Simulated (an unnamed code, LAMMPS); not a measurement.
**Molecular dynamics of glassy 81SiO2-7Na2O-7CaO-4ZnO (mol %) (78 atoms)**

Wanted: a short trajectory of glassy 81SiO2-7Na2O-7CaO-4ZnO (mol %) (78 atoms) with its pair distributions.

Main program and level: unnamed code; Kohn-Sham DFT, PBE, PAW (set soft_2), plane waves.

## Step 1: Starting point

The cell holds 78 atoms: 22 Si, 4 Na, 2 Ca, 1 Zn and 49 O. Cell: a = 10.303 Å, b = 10.303 Å, c = 10.303 Å, α = 90.0°, β = 90.0°, γ = 90.0°. 78 atoms (22 Si, 4 Na, 2 Ca, 1 Zn, 49 O) placed at random at 2.4 g/cm³, melted at 4000 K for 10 ps at fixed volume with the Morse and Coulomb pair potential with partial charges (Pedone, Malavasi, Menziani, Cormack and Segre, J. Phys. Chem. B 110, 11780 (2006)). Quenched from 4000 K to 300 K at 10 K/ps and fixed volume, held 10 ps at zero pressure.

Limits known from the start: The quench rate of 10 K/ps far exceeds what a furnace or splat quench reaches, so expect more defects and frozen-in strain than in a real sample. The network of bonds at the start is that of the classical potential that made the cell, and needn't be the one that DFT or experiment would give. Only the Γ point is sampled, in a cell whose shortest periodic width is 10 Å.

## Step 2: Making the structure

A classical potential makes the cell.

This step: classical MD, Morse and Coulomb pair potential with partial charges (Pedone, Malavasi, Menziani, Cormack and Segre, J. Phys. Chem. B 110, 11780 (2006)) (LAMMPS 22 Jul 2025 - Update 4).

in.lmp reads:

```
# melt-quench of Si22Na4Ca2Zn1O49
units metal
atom_style charge
boundary p p p
region box block 0 10.4215 0 10.4215 0 10.4215
create_box 5 box
mass 1 28.0850   # Si
mass 2 22.9898   # Na
mass 3 40.0780   # Ca
mass 4 65.3800   # Zn
mass 5 15.9990   # O
create_atoms 1 random 22 673603 NULL overlap 1.5 maxtry 2000
create_atoms 2 random 4 673610 NULL overlap 1.5 maxtry 2000
create_atoms 3 random 2 673617 NULL overlap 1.5 maxtry 2000
create_atoms 4 random 1 673624 NULL overlap 1.5 maxtry 2000
create_atoms 5 random 49 673631 NULL overlap 1.5 maxtry 2000
pair_style hybrid/overlay pedone 5.5 coul/long 8.0
pair_coeff * * coul/long
pair_coeff 1 5 pedone 0.340554 2.006700 2.100000 1   # Si-O
pair_coeff 2 5 pedone 0.023363 1.763867 3.006315 5   # Na-O
pair_coeff 3 5 pedone 0.030211 2.241334 2.923245 5   # Ca-O
pair_coeff 4 5 pedone 0.001221 3.150679 2.851850 1   # Zn-O
pair_coeff 5 5 pedone 0.042395 1.379316 3.618701 22   # O-O
set type 1 charge 2.4
set type 2 charge 0.6
set type 3 charge 1.2
set type 4 charge 1.2
set type 5 charge -1.2
kspace_style pppm 1.0e-4
neigh_modify delay 0 every 1 check yes
thermo_style custom step time temp pe press density
thermo_modify norm yes
timestep 0.002
thermo 100
# [... 15 lines left out ...]
fix md all nvt temp 4000 300 0.2
run 185000 post no
unfix md
thermo 1666
fix md all npt temp 300 300 0.2 iso 0 0 2
run 5000 post no
unfix md
write_dump all custom glass.dump id type xs ys zs modify sort id
```

Started as:

```
$ lmp -in in.lmp -log none -nocite
```

Numbers of over 12 decimals in the logs are rounded to 6 here.

Output:

```text
LAMMPS (22 Jul 2025 - Update 4)
Created orthogonal box = (0 0 0) to (10.4215 10.4215 10.4215)
Created 22 atoms
Created 4 atoms
Created 2 atoms
Created 1 atoms
Created 49 atoms
PPPM initialization ...
  G vector (1/distance) = 0.38652042
  grid = 12 12 12
  estimated relative force accuracy = 4.8084622e-05
   Step          Time           Temp          PotEng         Press         Density
         0   0              0             -3.198265       473242.26      2.4050333
        92   0.184          0             -15.670923     -9474.6729      2.4050333
Loop for 92 steps with 78 atoms
Minimization stats:
[... 18 lines left out ...]
[... 1 line left out ...]
Loop for 5000 steps with 78 atoms
   Step          Time           Temp          PotEng         Press         Density
[... 12 lines left out ...]
Loop for 185000 steps with 78 atoms
   Step          Time           Temp          PotEng         Press         Density
[... 1 line left out ...]
    191590   383.18         319.15968     -15.874072      1661.4082      2.4278356
    193256   386.512        289.2296      -15.874632      641.698        2.4281378
    194922   389.844        264.83356     -15.86719      -3069.2305      2.4333005
    196000   392            329.19905     -15.866965      7912.8534      2.488791
Loop for 5000 steps with 78 atoms
```

## Step 3: Dynamics at 300 K

A Nosé–Hoover thermostat steers the temperature while disturbing the dynamics little. The time step is 1.0 fs.

input.yaml reads:

```yaml
crystal:
  lattice:
    - [10.30326, 0.0, 0.0]
    - [0.0, 10.30326, 0.0]
    - [0.0, 0.0, 10.30326]
  atoms:
    - { symbol: Si, position: [0.87602, 0.57268, 0.70168] }
    - { symbol: Si, position: [0.52218, 0.58176, 0.45698] }
    - { symbol: Si, position: [0.58761, 0.10923, 0.38203] }
    - { symbol: Si, position: [0.26062, 0.68073, 0.56661] }
    - { symbol: Si, position: [0.97413, 0.17139, 0.61865] }
    - { symbol: Si, position: [0.77666, 0.85222, 0.79704] }
    - { symbol: Si, position: [0.45506, 0.68063, 0.17284] }
    - { symbol: Si, position: [0.32128, 0.97978, 0.93159] }
    - { symbol: Si, position: [0.2106, 0.80953, 0.29555] }
    - { symbol: Si, position: [0.3425, 0.46239, 0.007] }
    - { symbol: Si, position: [0.17333, 0.35553, 0.23375] }
    - { symbol: Si, position: [0.172, 0.38276, 0.5241] }
    - { symbol: Si, position: [0.97752, 0.28988, 0.00636] }
    - { symbol: Si, position: [0.03277, 0.02924, 0.86113] }
    - { symbol: Si, position: [0.77879, 0.95526, 0.52075] }
    - { symbol: Si, position: [0.45855, 0.23091, 0.83715] }
    - { symbol: Si, position: [0.67448, 0.87074, 0.07659] }
    - { symbol: Si, position: [0.45799, 0.31039, 0.55215] }
    - { symbol: Si, position: [0.93457, 0.71789, 0.17038] }
    - { symbol: Si, position: [0.13247, 0.4464, 0.8058] }
    - { symbol: Si, position: [0.31968, 0.07843, 0.22321] }
    - { symbol: Si, position: [0.82402, 0.66671, 0.43611] }
    - { symbol: Na, position: [0.89859, 0.32194, 0.34023] }
    - { symbol: Na, position: [0.76343, 0.56254, 0.97935] }
    - { symbol: Na, position: [0.27258, 0.99976, 0.5884] }
    - { symbol: Na, position: [0.46598, 0.69498, 0.7863] }
    - { symbol: Ca, position: [0.66031, 0.23271, 0.09065] }
    - { symbol: Ca, position: [0.13654, 0.71682, 0.89628] }
    - { symbol: Zn, position: [0.74658, 0.31506, 0.81325] }
    - { symbol: O, position: [0.88013, 0.24898, 0.6981] }
    - { symbol: O, position: [0.19593, 0.54044, 0.56186] }
    - { symbol: O, position: [0.25906, 0.21879, 0.22924] }
    - { symbol: O, position: [0.76669, 0.49504, 0.7729] }
    - { symbol: O, position: [0.16358, 0.95232, 0.91073] }
    - { symbol: O, position: [0.1476, 0.41632, 0.36493] }
    - { symbol: O, position: [0.87592, 0.63182, 0.29495] }
    - { symbol: O, position: [0.23244, 0.76129, 0.68719] }
    - { symbol: O, position: [0.63986, 0.01303, 0.08642] }
    - { symbol: O, position: [0.4827, 0.59649, 0.30865] }
    - { symbol: O, position: [0.57496, 0.77242, 0.14469] }
    - { symbol: O, position: [0.88686, 0.57367, 0.54529] }
    - { symbol: O, position: [0.45454, 0.32121, 0.70995] }
    - { symbol: O, position: [0.5346, 0.43512, 0.4994] }
    - { symbol: O, position: [0.45485, 0.09434, 0.29585] }
    - { symbol: O, position: [0.24784, 0.44982, 0.12999] }
    - { symbol: O, position: [0.97498, 0.64762, 0.04625] }
    - { symbol: O, position: [0.83014, 0.71983, 0.73557] }
    - { symbol: O, position: [0.60077, 0.21252, 0.87476] }
    - { symbol: O, position: [0.66271, 0.98934, 0.41867] }
    - { symbol: O, position: [0.52589, 0.1788, 0.5169] }
    - { symbol: O, position: [0.69895, 0.8211, 0.921] }
    - { symbol: O, position: [0.8541, 0.82147, 0.47324] }
    - { symbol: O, position: [0.66643, 0.65295, 0.46016] }
    - { symbol: O, position: [0.04543, 0.25895, 0.51662] }
    - { symbol: O, position: [0.06869, 0.78348, 0.2306] }
    - { symbol: O, position: [0.67671, 0.21782, 0.3139] }
    - { symbol: O, position: [0.01836, 0.54568, 0.76162] }
    - { symbol: O, position: [0.90628, 0.93531, 0.84676] }
    - { symbol: O, position: [0.88006, 0.06063, 0.5296] }
    - { symbol: O, position: [0.7166, 0.92562, 0.66566] }
    - { symbol: O, position: [0.31638, 0.74473, 0.20436] }
    - { symbol: O, position: [0.3837, 0.10211, 0.82986] }
    - { symbol: O, position: [0.44594, 0.56432, 0.05852] }
    - { symbol: O, position: [0.39018, 0.84691, 0.91797] }
    - { symbol: O, position: [0.25451, 0.96058, 0.30661] }
    - { symbol: O, position: [0.22437, 0.75516, 0.43931] }
    - { symbol: O, position: [0.81939, 0.82711, 0.13864] }
    - { symbol: O, position: [0.16829, 0.35215, 0.69463] }
    - { symbol: O, position: [0.05941, 0.08601, 0.71509] }
    - { symbol: O, position: [0.33018, 0.03114, 0.07862] }
    - { symbol: O, position: [0.03853, 0.29664, 0.15872] }
    - { symbol: O, position: [0.41606, 0.6452, 0.55322] }
    - { symbol: O, position: [0.08314, 0.37008, 0.92488] }
    - { symbol: O, position: [0.83714, 0.34745, 0.99428] }
    - { symbol: O, position: [0.99211, 0.14558, 0.96017] }
    - { symbol: O, position: [0.25893, 0.5216, 0.87869] }
    - { symbol: O, position: [0.31475, 0.3139, 0.49726] }
    - { symbol: O, position: [0.39244, 0.32685, 0.95132] }
kpoints:
  mp_grid: { grid: [1, 1, 1] }
hamiltonian:
  xc: pbe
scf:
  occupations: { method: fixed }
output:
  forces: true
md:
  timestep: 1.0
  n_steps: 301
  ensemble: nvt_nose_hoover
  temperature: 300
  initial_velocities: maxwell_boltzmann
  seed: 7493
```

Started as:

```
$ dft run input.yaml --threads 4 --pin off --max-ram 8192MiB --backend cpu --events-out ev --progress --plain --runs-dir out
```

Output:

```text
Warning: md: disabling space-group detection — thermal motion breaks the input geometry's symmetry, so no spatial operation reduces the k-mesh or symmetrises the density; time reversal is kept, so that k and −k are solved as one point where they differ and the mesh holds both, and exact exchange and, on two spinor components, a DFT+U term hold to it where the run has them: [...]
Engine: dft, x86_64-unknown-linux-gnu
Pseudopotentials: kind: paw
Pseudopotential: Si, paw, valence charge 4, recommended cutoff 420 eV (normal), Si.paw
Pseudopotential: Na, paw, valence charge 9, recommended cutoff 420 eV (normal), Na.paw
Pseudopotential: Ca, paw, valence charge 10, recommended cutoff 420 eV (normal), Ca.paw
Pseudopotential: Zn, paw, valence charge 12, recommended cutoff 420 eV (normal), Zn.paw
Pseudopotential: O, paw, valence charge 6, recommended cutoff 420 eV (normal), O.paw
[... 5 lines on functional and potentials left out ...]
Crystal: 78 atoms, lattice volume = 1093.765 Å³
Basis set: ecut = 420 eV, 21367 PW (Γ), exchange–correlation on 144×144×144 points (8 copies of the dense FFT grid, shifted against one another)
Bands: 303, of which v1, the nominal top of the filled ones, is band 225 counted from 1 (224 counted from 0)
Symmetry: 1 space group operations
k-points: 1
[... 11 lines on functional and potentials left out ...]
Initial density: superposition of atomic densities (neutral atoms: chi_scale 0, normalization atom), corrected by the library's trained network
Initial wavefunctions: pseudopotential atomic-orbital guess
Functional: x = pbe(κ = 0.804, μ = 0.219515), c = pbe(β = 0.066725)
SCF iter   1: F=—  HF=-54769.057378 eV  |F-HF|=—  |Δ(HF+E_count)|=         —  Δρ=1.99e-3  dr2=6.36e-2  ethr=1.77e-3  ⟨swp⟩=5.0  Hψ=1087  notcnv=0  defer=76
preconditioner: auto → Resta (q_TF=auto, 2.353 Å⁻¹)  ε∞=2.9  [insulator: Δε(μ)=3.634 eV  Ē_g=16.988 eV  n_scr=250 (ndim 8)  ℏωp=23.5 eV  f_vac=0.191  ε∞_Penn≈2.9]
SCF iter   2: F=—  HF=-54769.056863 eV  |F-HF|=—  |Δ(HF+E_count)|=   5.15e-4  Δρ=1.05e-3  dr2=1.56e-2  ethr=1.41e-5  ⟨swp⟩=3.0  Hψ=470  notcnv=0  defer=76
SCF iter   3: F=—  HF=-54769.059193 eV  |F-HF|=—  |Δ(HF+E_count)|=   2.33e-3  Δρ=4.89e-4  dr2=4.10e-3  ethr=3.47e-6  ⟨swp⟩=2.0  Hψ=396  notcnv=0  defer=65
automatic band count: iteration 3 solves 292 bands in place of 303: the levels show a gap, and the empty bands left out lie too high to hold charge; the band table lists the bands solved (type scf.n_extra_bands for more)
SCF iter   4: F=—  HF=-54769.059128 eV  |F-HF|=—  |Δ(HF+E_count)|=   6.50e-5  Δρ=1.53e-4  dr2=3.64e-4  ethr=9.11e-7  ⟨swp⟩=2.0  Hψ=396  notcnv=0  defer=65
SCF iter   5: F=—  HF=-54769.059242 eV  |F-HF|=—  |Δ(HF+E_count)|=   1.14e-4  Δρ=9.91e-5  dr2=9.56e-5  ethr=8.08e-8  ⟨swp⟩=2.0  Hψ=450  notcnv=0  defer=65
SCF iter   6: F=—  HF=-54769.059452 eV  |F-HF|=—  |Δ(HF+E_count)|=   2.10e-4  Δρ=2.96e-5  dr2=8.56e-6  ethr=2.12e-8  ⟨swp⟩=2.0  Hψ=454  notcnv=0  defer=65
SCF iter   7: F=—  HF=-54769.060860 eV  |F-HF|=—  |Δ(HF+E_count)|=   1.41e-3  Δρ=1.20e-5  dr2=1.45e-6  ethr=1.90e-9  ⟨swp⟩=2.0  Hψ=446  notcnv=0  defer=64
SCF iter   8: F=—  HF=-54769.060860 eV  |F-HF|=—  |Δ(HF+E_count)|=   7.01e-7  Δρ=6.71e-6  dr2=3.83e-7  ethr=3.22e-10  ⟨swp⟩=2.0  Hψ=427  notcnv=0  defer=64
SCF iter   9: F=-54769.060860 eV  HF=-54769.060860 eV  |F-HF|=1.53e-8  |Δ(HF+E_count)|=   7.10e-9  Δρ=1.88e-6  dr2=3.63e-8  ethr=1.73e-11  ⟨swp⟩=3.0  Hψ=919  notcnv=0
SCF 1 converged in 9 iterations: F = -54769.060860 eV  dr2 = 3.63e-8
  greatest PAW one-centre occupation: 0.999 electrons in one spin orbital (limit 2), on the Na atom at site 23 (counted from 0), in its partial waves of l = 0
md step     0: t =     0.00 fs  T =   300.0 K  F+E_penalty+E_count = -54769.06086028 eV  E_kin = 2.985906 eV  conserved = -54766.07495430 eV  (9 SCF iters)
[... from here on, the SCF cycles and remarks between the steps are left out ...]
md step     1: t =     1.00 fs  T =   292.9 K  F+E_penalty+E_count = -54768.98931591 eV  E_kin = 2.915528 eV  conserved = -54766.07378978 eV  (8 SCF iters)
md step     2: t =     2.00 fs  T =   305.6 K  F+E_penalty+E_count = -54769.11697829 eV  E_kin = 3.042094 eV  conserved = -54766.07489707 eV  (8 SCF iters)
md step     3: t =     3.00 fs  T =   336.4 K  F+E_penalty+E_count = -54769.42623963 eV  E_kin = 3.348186 eV  conserved = -54766.07806038 eV  (8 SCF iters)
md step     4: t =     4.00 fs  T =   380.2 K  F+E_penalty+E_count = -54769.86690400 eV  E_kin = 3.784320 eV  conserved = -54766.08249292 eV  (8 SCF iters)
md step     5: t =     5.00 fs  T =   430.1 K  F+E_penalty+E_count = -54770.36821365 eV  E_kin = 4.280662 eV  conserved = -54766.08712893 eV  (4 SCF iters)
md step     6: t =     6.00 fs  T =   478.5 K  F+E_penalty+E_count = -54770.85518817 eV  E_kin = 4.763003 eV  conserved = -54766.09099831 eV  (4 SCF iters)
md step     7: t =     7.00 fs  T =   519.2 K  F+E_penalty+E_count = -54771.26373504 eV  E_kin = 5.167631 eV  conserved = -54766.09348976 eV  (4 SCF iters)
md step     8: t =     8.00 fs  T =   547.7 K  F+E_penalty+E_count = -54771.55066810 eV  E_kin = 5.451360 eV  conserved = -54766.09439655 eV  (4 SCF iters)
md step     9: t =     9.00 fs  T =   562.2 K  F+E_penalty+E_count = -54771.69757274 eV  E_kin = 5.595535 eV  conserved = -54766.09383172 eV  (3 SCF iters)
md step    10: t =    10.00 fs  T =   563.1 K  F+E_penalty+E_count = -54771.70955204 eV  E_kin = 5.604923 eV  conserved = -54766.09210956 eV  (9 SCF iters)
md step    11: t =    11.00 fs  T =   552.9 K  F+E_penalty+E_count = -54771.61065847 eV  E_kin = 5.503253 eV  conserved = -54766.08963689 eV  (4 SCF iters)
md step    12: t =    12.00 fs  T =   535.2 K  F+E_penalty+E_count = -54771.43760292 eV  E_kin = 5.326956 eV  conserved = -54766.08684668 eV  (4 SCF iters)
md step    13: t =    13.00 fs  T =   514.2 K  F+E_penalty+E_count = -54771.23279285 eV  E_kin = 5.118188 eV  conserved = -54766.08416502 eV  (4 SCF iters)
md step    14: t =    14.00 fs  T =   494.1 K  F+E_penalty+E_count = -54771.03740843 eV  E_kin = 4.917888 eV  conserved = -54766.08197529 eV  (3 SCF iters)
md step    15: t =    15.00 fs  T =   478.2 K  F+E_penalty+E_count = -54770.88519471 eV  E_kin = 4.759595 eV  conserved = -54766.08056775 eV  (3 SCF iters)
md step    16: t =    16.00 fs  T =   468.7 K  F+E_penalty+E_count = -54770.79780073 eV  E_kin = 4.664825 eV  conserved = -54766.08008283 eV  (3 SCF iters)
md step    17: t =    17.00 fs  T =   466.3 K  F+E_penalty+E_count = -54770.78249510 eV  E_kin = 4.640827 eV  conserved = -54766.08047806 eV  (4 SCF iters)
md step    18: t =    18.00 fs  T =   470.3 K  F+E_penalty+E_count = -54770.83267486 eV  E_kin = 4.681091 eV  conserved = -54766.08155548 eV  (4 SCF iters)
md step    19: t =    19.00 fs  T =   479.1 K  F+E_penalty+E_count = -54770.93084917 eV  E_kin = 4.768286 eV  conserved = -54766.08303039 eV  (4 SCF iters)
md step    20: t =    20.00 fs  T =   490.2 K  F+E_penalty+E_count = -54771.05311466 eV  E_kin = 4.878690 eV  conserved = -54766.08460500 eV  (8 SCF iters)
md step    21: t =    21.00 fs  T =   501.0 K  F+E_penalty+E_count = -54771.17388154 eV  E_kin = 4.986883 eV  conserved = -54766.08602872 eV  (4 SCF iters)
md step    22: t =    22.00 fs  T =   509.4 K  F+E_penalty+E_count = -54771.26989150 eV  E_kin = 5.069752 eV  conserved = -54766.08712883 eV  (4 SCF iters)
md step    23: t =    23.00 fs  T =   513.4 K  F+E_penalty+E_count = -54771.32310711 eV  E_kin = 5.109395 eV  conserved = -54766.08780612 eV  (4 SCF iters)
[...]
md step   294: t =   294.00 fs  T =   305.5 K  F+E_penalty+E_count = -54772.88119447 eV  E_kin = 3.040223 eV  conserved = -54766.09318474 eV  (4 SCF iters)
md step   295: t =   295.00 fs  T =   301.2 K  F+E_penalty+E_count = -54772.84576626 eV  E_kin = 2.998013 eV  conserved = -54766.09293827 eV  (4 SCF iters)
md step   296: t =   296.00 fs  T =   295.9 K  F+E_penalty+E_count = -54772.79918649 eV  E_kin = 2.944956 eV  conserved = -54766.09253178 eV  (3 SCF iters)
md step   297: t =   297.00 fs  T =   290.1 K  F+E_penalty+E_count = -54772.74821049 eV  E_kin = 2.887782 eV  conserved = -54766.09201542 eV  (3 SCF iters)
md step   298: t =   298.00 fs  T =   284.8 K  F+E_penalty+E_count = -54772.70136960 eV  E_kin = 2.834959 eV  conserved = -54766.09146122 eV  (4 SCF iters)
md step   299: t =   299.00 fs  T =   280.9 K  F+E_penalty+E_count = -54772.66780021 eV  E_kin = 2.795520 eV  conserved = -54766.09096014 eV  (3 SCF iters)
md step   300: t =   300.00 fs  T =   279.1 K  F+E_penalty+E_count = -54772.65580425 eV  E_kin = 2.777639 eV  conserved = -54766.09060381 eV  (8 SCF iters)
md step   301: t =   301.00 fs  T =   280.0 K  F+E_penalty+E_count = -54772.67135627 eV  E_kin = 2.787160 eV  conserved = -54766.09047156 eV  (8 SCF iters)
SCF converged after 8 iterations
Free energy (F): -54772.671356 eV
Harris-Foulkes:  -54772.671356 eV  (|F-HF|=8.09e-9)
Internal energy: -54772.671356 eV  (E = F + TS)
E sigma→0 (E₀):  -54772.671356 eV
Fermi energy:    3.243518 eV
--- Per-component energies (eV) ---
  E_band       = -2858.435865
  E_kinetic    = 10873.200950
  E_local      = -35307.634732  (includes V_loc(G=0)·N_el)
  E_nonlocal   = 4081.432340
  E_hartree    = 13161.425951
  E_xc         = -5432.043438
  E_vxc        = -6283.991475  (∫ρ·V_xc dr)
  E_paw        = -23668.627752  (= ΣΔE_a)
  E_vpaw       = -2544.414652  (= ΣTr[D̂ρ^β])
  E_aug_tail   = 0.124075  (compensation charges beyond the density's cutoff)
  E_ewald      = -18480.548750
  E_smearing   = -0.000000  (= −TS)
  E_closure    = -0.000000  (closes the sum)
  Σ components = -54772.671356   (vs F -54772.671356, Δ=0.00e0)
--- Forces (eV/Å), atoms counted from 1 ---
  atom   1  Si     0.12531564     0.35611661    -0.09303573
  atom   2  Si    -1.71187355    -0.01732473    -0.87616191
  atom   3  Si    -0.25944251    -0.72455761     0.33028232
  atom   4  Si    -0.03026480    -1.88549101    -1.74161720
  atom   5  Si    -1.03895931    -0.40828294    -0.74831183
  atom   6  Si     0.02888983    -1.32151934    -0.52556287
  atom   7  Si     1.16511696     1.16163756     0.72707044
  atom   8  Si     0.33647413    -1.10447665    -0.12605893
  atom   9  Si    -1.55477553    -0.68681525     0.75289368
  atom  10  Si    -3.08324757     0.39434838     0.98448212
  atom  11  Si     1.00552795     2.18306573     2.06035977
  atom  12  Si     0.43118173     0.99295026    -0.46483500
  atom  13  Si     1.62564596    -0.13094731    -0.67880696
  atom  14  Si    -1.10037970     0.28057407     0.69750795
[...]
atom  77  O      1.56013143    -0.15853496     0.42095238
  atom  78  O      0.58866779    -1.52645360    -0.75313511
  max |Σ_I F_I| component: 1.59e-4 eV/Å
--- MD trajectory: 301 steps, t = 0.0 → 301.0 fs ---
  final state: T = 280.0 K   F+E_penalty+E_count = -54772.67135627 eV   E_kin = 2.787160 eV
  conserved energy: peak-to-peak 2.100e-2 eV (2.693e-4 eV/atom) over 301.0 fs
```

The job ended after 8.3 min (4 threads of AMD EPYC 9R45, shared host; peak memory 1.4 GiB; 31 min of CPU time).

The program notes that it switched symmetry off.

Rows from the run:

```tsv
time (fs)	T (K)	potential (meV/atom)	conserved (meV/atom)
0.0	300	0.0	0.00
20.0	490	-25.5	-0.12
40.0	458	-25.3	-0.15
60.0	499	-35.5	-0.17
80.0	420	-29.8	-0.16
100.0	451	-37.3	-0.18
120.0	416	-36.5	-0.19
140.0	412	-39.7	-0.18
161.0	381	-39.7	-0.19
181.0	393	-44.8	-0.21
201.0	372	-45.6	-0.22
221.0	363	-47.4	-0.21
241.0	285	-40.6	-0.18
261.0	300	-44.9	-0.21
281.0	300	-47.1	-0.23
301.0	280	-46.3	-0.20
```

Mean square displacement from the first frame to the last: Si 0.075 Å², Na 0.45 Å², Ca 0.19 Å², Zn 0.013 Å², O 0.12 Å².

(Continued in part 2 of 2.)

[Logs are printed without paths, hosts, clocks, repeated set-up lines and the standing remarks that a program may print on its own settings, such as how far it seeks lower states.]

[Hosts, paths, dates, database ids (printed as entryN), source tags and the programs' standing remarks are cut or masked in the printed files.]
